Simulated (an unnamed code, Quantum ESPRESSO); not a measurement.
**YbH3 (Fm-3m): faulty phonon inputs**

What do faulty inputs do to a phonon run on YbH3 (Fm-3m)?

Program: Quantum ESPRESSO 7.5. Level of theory: DFT PBEsol, scalar-relativistic, plane waves, PseudoDojo norm-conserving, 4f in core pseudopotentials. Results are calculated unless marked as measured.

## 1. Set-up

Symmetry: Fm-3m, No. 225, cubic system. The conventional cell has a = 4.953 Å, b = 4.953 Å, c = 4.953 Å, α = 90.00°, β = 90.00°, γ = 90.00°. Nearest to Yb lie 14 H at 2.14 to 2.48 Å. Nearest to H lie 4 Yb at 2.14 Å and 4 H at 2.14 Å. Nearest to H lie 8 H at 2.14 Å and 6 Yb at 2.48 Å. Farther neighbours are not listed.

## 2. Self-consistent run for the response

Perturbation theory inherits every error of the wavefunctions, so the threshold is set near the limit of the arithmetic. Occupations are smeared.

File scf.in:

```
 &control
    calculation='scf',
    prefix='x',
    outdir='./tmp',
    pseudo_dir='./pseudo',
    tprnfor=.true.,
    tstress=.true.,
 /
 &system
    ibrav=0,
    nat=4,
    ntyp=2,
    ecutwfc=64.0,
    input_dft='pbesol',
    occupations='smearing',
    smearing='mv',
    degauss=0.02,
 /
 &electrons
    conv_thr=1.0d-12,
    mixing_beta=0.7,
    electron_maxstep=100,
 /
ATOMIC_SPECIES
 Yb    173.0540  Yb.upf
 H       1.0080  H.upf
CELL_PARAMETERS angstrom
    -2.476700316    0.000000000    2.476700316
     0.000000000    2.476700316    2.476700316
    -2.476700316    2.476700316    0.000000000
ATOMIC_POSITIONS crystal
 Yb     0.000000000   0.000000000   0.000000000
 H      0.250000000   0.250000000   0.250000000
 H      0.750000000   0.750000000   0.750000000
 H      0.500000000   0.500000000   0.500000000
K_POINTS automatic
 12 12 12 0 0 0
```

Command:

```bash
OMP_NUM_THREADS=1 mpirun -n 4 pw.x -nk 4 -in scf.in > scf.out
```

The log of the run:

```text
[banners, grids, parts of the stress and lines that vanish by symmetry left out]
Program PWSCF v.7.5
     IMPORTANT: XC functional enforced from input :
     Exchange-correlation= PBESOL
                           (   1   4  10   8   0   0   0)
[...]
kinetic-energy cutoff     =      64.0000  Ry
     charge density cutoff     =     256.0000  Ry
     scf convergence threshold =      1.0E-12
[...]
Exchange-correlation= PBESOL
                           (   1   4  10   8   0   0   0)
[...]
48 Sym. Ops., with inversion, found
[...]
number of k points=    72  Marzari-Vanderbilt smearing, width (Ry)=  0.0200
[...]
End of self-consistent calculation
[...]
the Fermi energy is    12.2931 ev
!    total energy              =     -96.57146314 Ry
[...]
convergence has been achieved in   9 iterations
[...]
atom    1 type  1   force =    -0.00000000   -0.00000000    0.00000000
     atom    2 type  2   force =     0.00000000    0.00000000    0.00000000
     atom    3 type  2   force =    -0.00000000   -0.00000000   -0.00000000
     atom    4 type  2   force =     0.00000000   -0.00000000   -0.00000000
     Total force =     0.000000     Total SCF correction =     0.000000
[...]
total   stress  (Ry/bohr**3)                   (kbar)     P=       -0.86
[...]
XML data file, charge density, pseudopotentials, collected wavefunctions

   JOB DONE.
```

Elapsed: 6 s, on 4 MPI ranks of Arm Neoverse V2, shared host; 24 s of CPU time.

This step gave:

```
volume per atom   : 7.596 Å³
pressure          : -0.08600 GPa
gap on the k-mesh : 0 eV
```

The cell stands at -0.086 GPa, close enough for phonons.

## 3. Zone-centre response

At q = 0 one unit cell holds all displacements; symmetry groups them into irreducible representations that are solved one by one. With smeared occupations no response to a homogeneous field can be asked.

File ph.in:

```
phonons
 &inputph
    prefix='x',
    outdir='./tmp',
    fildyn='g.dyn',
    tr2_ph=1.0d-18,
    alpha_mix(1)=0.4,
    nmix_ph=8,
 /
0.000000000 0.000000000 0.000000000
```

Command:

```bash
OMP_NUM_THREADS=1 mpirun -n 4 ph.x -nk 4 -in ph.in > ph.out
```

The log of the run:

```text
[banners, grids, parts of the stress and lines that vanish by symmetry left out]
[banner, memory and clock lines left out]
Program PHONON v.7.5

     ./tmp/x.save/

     IMPORTANT: XC functional enforced from input :
     Exchange-correlation= PBESOL
                           (   1   4  10   8   0   0   0)
     Any further DFT definition will be discarded
     Please, verify this is what you really want

     G-vector sticks info

     Reading collected, re-writing distributed wavefunctions in ./tmp/

     Number and degeneracy of irreps per q-point
       N         xq(1)         xq(2)         xq(3)   N irreps
       1   0.000000000   0.000000000   0.000000000       4
        3   3   3   3

     Calculation of q =    0.0000000   0.0000000   0.0000000

     phonons

     bravais-lattice index     =            0
     lattice parameter (alat)  =       6.6189  a.u.
     unit-cell volume          =     205.0440 (a.u.)^3
     number of atoms/cell      =            4
     number of atomic types    =            2
     kinetic-energy cut-off    =      64.0000  Ry
     charge density cut-off    =     256.0000  Ry
     convergence threshold     =      1.0E-18
     beta                      =       0.4000
     number of iterations used =            8
     Exchange-correlation= PBESOL
                           (   1   4  10   8   0   0   0)

     celldm(1)=    6.61892  celldm(2)=    0.00000  celldm(3)=    0.00000
     celldm(4)=    0.00000  celldm(5)=    0.00000  celldm(6)=    0.00000

     crystal axes: (cart. coord. in units of alat)
               a(1) = ( -0.7071  0.0000  0.7071 )
               a(2) = (  0.0000  0.7071  0.7071 )
               a(3) = ( -0.7071  0.7071  0.0000 )

     reciprocal axes: (cart. coord. in units 2 pi/alat)
               b(1) = ( -0.7071 -0.7071  0.7071 )
               b(2) = (  0.7071  0.7071  0.7071 )
               b(3) = ( -0.7071  0.7071 -0.7071 )

     Atoms inside the unit cell:

     Cartesian axes

     site n.  atom      mass           positions (alat units)
        1  Yb    173.0540   tau(    1) = (    0.00000    0.00000    0.00000  )
        2  H       1.0080   tau(    2) = (   -0.35355    0.35355    0.35355  )
        3  H       1.0080   tau(    3) = (   -1.06066    1.06066    1.06066  )
        4  H       1.0080   tau(    4) = (   -0.70711    0.70711    0.70711  )

     Computing dynamical matrix for
                    q = (   0.0000000   0.0000000   0.0000000 )

     49 Sym.Ops. (with q -> -q+G )

     G cutoff =  284.0893  (  14211 G-vectors)     FFT grid: ( 36, 36, 36)

     number of k points=    72  Marzari-Vanderbilt smearing, width (Ry)=  0.0200
                       cart. coord. in units 2pi/alat
        k(    1) = (   0.0000000   0.0000000   0.0000000), wk =   0.0011574
        k(    2) = (  -0.0589256   0.0589256  -0.0589256), wk =   0.0092593
        k(    3) = (  -0.1178511   0.1178511  -0.1178511), wk =   0.0092593
        [... further k-points left out ...]

     PseudoPot. # 1 for Yb read from file:
     ./pseudo/Yb.upf
     Pseudo is Norm-conserving + core correction, Zval = 11.0
     Using radial grid of 1990 points,  8 beta functions with:
                l(1) =   0
                l(2) =   0
                l(3) =   1
                l(4) =   1
                l(5) =   2
                l(6) =   2
                l(7) =   3
                l(8) =   3

     PseudoPot. # 2 for H  read from file:
     ./pseudo/H.upf
     Pseudo is Norm-conserving, Zval =  1.0
     Using radial grid of 1180 points,  3 beta functions with:
                l(1) =   0
                l(2) =   0
                l(3) =   1

     Mode symmetry, O_h (m-3m)  point group:

     Atomic displacements:
     There are    4 irreducible representations

     Representation     1      3 modes -  To be done

     Representation     2      3 modes -  To be done

     Representation     3      3 modes -  To be done

     Representation     4      3 modes -  To be done

     Alpha used in Ewald sum =   2.6000

     Representation #   1 modes #   1   2   3

     Self-consistent Calculation
      thresh= 1.000E-02 alpha_mix =  0.400 |ddv_scf|^2 =  2.044E-08
      thresh= 1.430E-05 alpha_mix =  0.400 |ddv_scf|^2 =  3.343E-09
      thresh= 5.782E-06 alpha_mix =  0.400 |ddv_scf|^2 =  1.045E-11
      thresh= 3.232E-07 alpha_mix =  0.400 |ddv_scf|^2 =  1.540E-13
      thresh= 3.924E-08 alpha_mix =  0.400 |ddv_scf|^2 =  2.632E-14
      thresh= 1.622E-08 alpha_mix =  0.400 |ddv_scf|^2 =  3.231E-17
      thresh= 5.684E-10 alpha_mix =  0.400 |ddv_scf|^2 =  4.830E-18
      thresh= 2.198E-10 alpha_mix =  0.400 |ddv_scf|^2 =  4.978E-21

     End of self-consistent calculation

     Convergence has been achieved

     Representation #   2 modes #   4   5   6

     Self-consistent Calculation
      thresh= 1.000E-02 alpha_mix =  0.400 |ddv_scf|^2 =  9.326E-09
      thresh= 9.657E-06 alpha_mix =  0.400 |ddv_scf|^2 =  1.844E-09
      thresh= 4.295E-06 alpha_mix =  0.400 |ddv_scf|^2 =  2.353E-11
      thresh= 4.851E-07 alpha_mix =  0.400 |ddv_scf|^2 =  8.081E-13
      thresh= 8.989E-08 alpha_mix =  0.400 |ddv_scf|^2 =  2.165E-13
      thresh= 4.653E-08 alpha_mix =  0.400 |ddv_scf|^2 =  1.095E-15
[...]
End of self-consistent calculation

     Convergence has been achieved

     Representation #   3 modes #   7   8   9

     Self-consistent Calculation
[...]
End of self-consistent calculation

     Convergence has been achieved

     Representation #   4 modes #  10  11  12

     Self-consistent Calculation
[...]
thresh= 3.381E-05 alpha_mix =  0.400 |ddv_scf|^2 =  1.248E-09
      thresh= 3.533E-06 alpha_mix =  0.400 |ddv_scf|^2 =  9.666E-12
      thresh= 3.109E-07 alpha_mix =  0.400 |ddv_scf|^2 =  2.190E-12
      thresh= 1.480E-07 alpha_mix =  0.400 |ddv_scf|^2 =  2.066E-14
      thresh= 1.437E-08 alpha_mix =  0.400 |ddv_scf|^2 =  3.271E-16
      thresh= 1.809E-09 alpha_mix =  0.400 |ddv_scf|^2 =  5.244E-17
      thresh= 7.242E-10 alpha_mix =  0.400 |ddv_scf|^2 =  1.197E-19

     End of self-consistent calculation

     Convergence has been achieved

     Number of q in the star =    1
     List of q in the star:
          1   0.000000000   0.000000000   0.000000000

     Diagonalizing the dynamical matrix

     q = (    0.000000000   0.000000000   0.000000000 )

 **************************************************************************
     freq (    1) =      -4.393086 [THz] =    -146.537564 [cm-1]
     freq (    2) =      -4.393086 [THz] =    -146.537564 [cm-1]
     freq (    3) =      -4.393086 [THz] =    -146.537564 [cm-1]
     freq (    4) =      -0.159191 [THz] =      -5.310044 [cm-1]
     freq (    5) =      -0.159191 [THz] =      -5.310044 [cm-1]
     freq (    6) =      -0.159191 [THz] =      -5.310044 [cm-1]
     freq (    7) =      33.666053 [THz] =    1122.978658 [cm-1]
     freq (    8) =      33.666053 [THz] =    1122.978658 [cm-1]
     freq (    9) =      33.666053 [THz] =    1122.978658 [cm-1]
     freq (   10) =      33.859594 [THz] =    1129.434479 [cm-1]
     freq (   11) =      33.859594 [THz] =    1129.434479 [cm-1]
     freq (   12) =      33.859594 [THz] =    1129.434479 [cm-1]
 **************************************************************************

     Mode symmetry, O_h (m-3m)  point group:

     freq (   1-   3) =       -146.5  [cm-1]   --> T_1u G_15  G_4- I
     freq (   4-   6) =         -5.3  [cm-1]   --> T_1u G_15  G_4- I
     freq (   7-   9) =       1123.0  [cm-1]   --> T_2g G_25' G_5+ R
     freq (  10-  12) =       1129.4  [cm-1]   --> T_1u G_15  G_4- I
```

Wall time 2.4 min (4 MPI ranks); 9.4 min of CPU time.

Read from the output:

```yaml
largest_acoustic_frequency_at_the_zone_centre_before_the_sum_rule: -5.31 cm⁻¹
highest_optical_zone_centre_mode_no_lo_to_term: 1129 cm⁻¹
lowest_optical_zone_centre_mode: -146.5 cm⁻¹
```

Optical modes; normalised displacements of the dynamical-matrix file. Modes at Γ, with each element's share of the kinetic energy (negative means imaginary):

| mode | frequency (cm⁻¹) | symmetry | Yb % | H % |
| --- | --- | --- | --- | --- |
| 1 | -146.5 | T1u | 1 | 99 |
| 2 | -146.5 | T1u | 1 | 99 |
| 3 | -146.5 | T1u | 1 | 99 |
| 4 | 1123.0 | T2g | 0 | 100 |
| 5 | 1123.0 | T2g | 0 | 100 |
| 6 | 1123.0 | T2g | 0 | 100 |
| 7 | 1129.4 | T1u | 0 | 100 |
| 8 | 1129.4 | T1u | 0 | 100 |
| 9 | 1129.4 | T1u | 0 | 100 |

Displacements in mode 2 (-146.5 cm⁻¹), the largest set to 1:
```
Yb1 -0.01  0.00  0.00
H2   0.39 -0.05 -0.09
H3   0.39 -0.05 -0.09
H4   1.00 -0.12 -0.22
```

Displacements in mode 7 (1129.4 cm⁻¹), the largest set to 1:
```
Yb1  0.00  0.00  0.01
H2   0.22 -0.34 -1.00
H3   0.22 -0.34 -1.00
H4  -0.17  0.27  0.78
```

The acoustic modes at Γ come out as far as 5.3 cm⁻¹ from zero, where they should vanish, a small numerical error. The lowest optical mode is imaginary, 147i cm⁻¹, an instability at this level and on this k mesh.

## 4. Ground state: a smearing far too narrow for the mesh

A fault is put into the input on purpose.

scf.in, as its differences from that of step 2:

```diff
@@ -16,8 +16,8 @@
     smearing='mv',
-    degauss=0.02,
+    degauss=5.0d-04,
  /
  &electrons
-    conv_thr=1.0d-12,
+    conv_thr=1.0d-10,
     mixing_beta=0.7,
-    electron_maxstep=100,
+    electron_maxstep=60,
  /
```

Command:

```bash
OMP_NUM_THREADS=1 mpirun -n 4 pw.x -nk 4 -in scf.in > scf.out
```

The log of the run:

```text
[banners, grids, parts of the stress and lines that vanish by symmetry left out]
[banner, memory and clock lines left out]
Program PWSCF v.7.5

[...]
Exchange-correlation= PBESOL
                           (   1   4  10   8   0   0   0)
[...]
kinetic-energy cutoff     =      64.0000  Ry
     charge density cutoff     =     256.0000  Ry
     scf convergence threshold =      1.0E-10
[...]
Exchange-correlation= PBESOL
                           (   1   4  10   8   0   0   0)
[...]
48 Sym. Ops., with inversion, found
[...]
number of k points=    72  Marzari-Vanderbilt smearing, width (Ry)=  0.0005
[...]
End of self-consistent calculation
[...]
the Fermi energy is    12.3010 ev
!    total energy              =     -96.57133355 Ry
[...]
convergence has been achieved in   7 iterations
[...]
atom    1 type  1   force =    -0.00000000   -0.00000000   -0.00000000
     atom    2 type  2   force =     0.00000000    0.00000000    0.00000000
     atom    3 type  2   force =    -0.00000000   -0.00000000   -0.00000000
     atom    4 type  2   force =     0.00000000   -0.00000000    0.00000000
     Total force =     0.000000     Total SCF correction =     0.000000
[...]
total   stress  (Ry/bohr**3)                   (kbar)     P=       -0.98
[...]
XML data file, charge density, pseudopotentials, collected wavefunctions
```

It took 5 s on 4 MPI ranks.

The program raised no error, yet the settings are not those of a careful run.

The fault: a smearing far too narrow for the mesh; the pressure is -0.09800 GPa against -0.08600 GPa in the sound run.

With so few points the Fermi surface is sampled by chance; width and mesh have to be chosen together.

(Part 1 of 2 ends here.)

[Host names and launcher messages were left out of these logs when they were recorded.]

[Logs are printed without paths, hosts, clocks, repeated set-up lines and the standing remarks that a program may print on its own settings, such as how far it seeks lower states.]

[Hosts, paths, dates, database ids (printed as entryN), source tags and the programs' standing remarks are cut or masked in the printed files.]
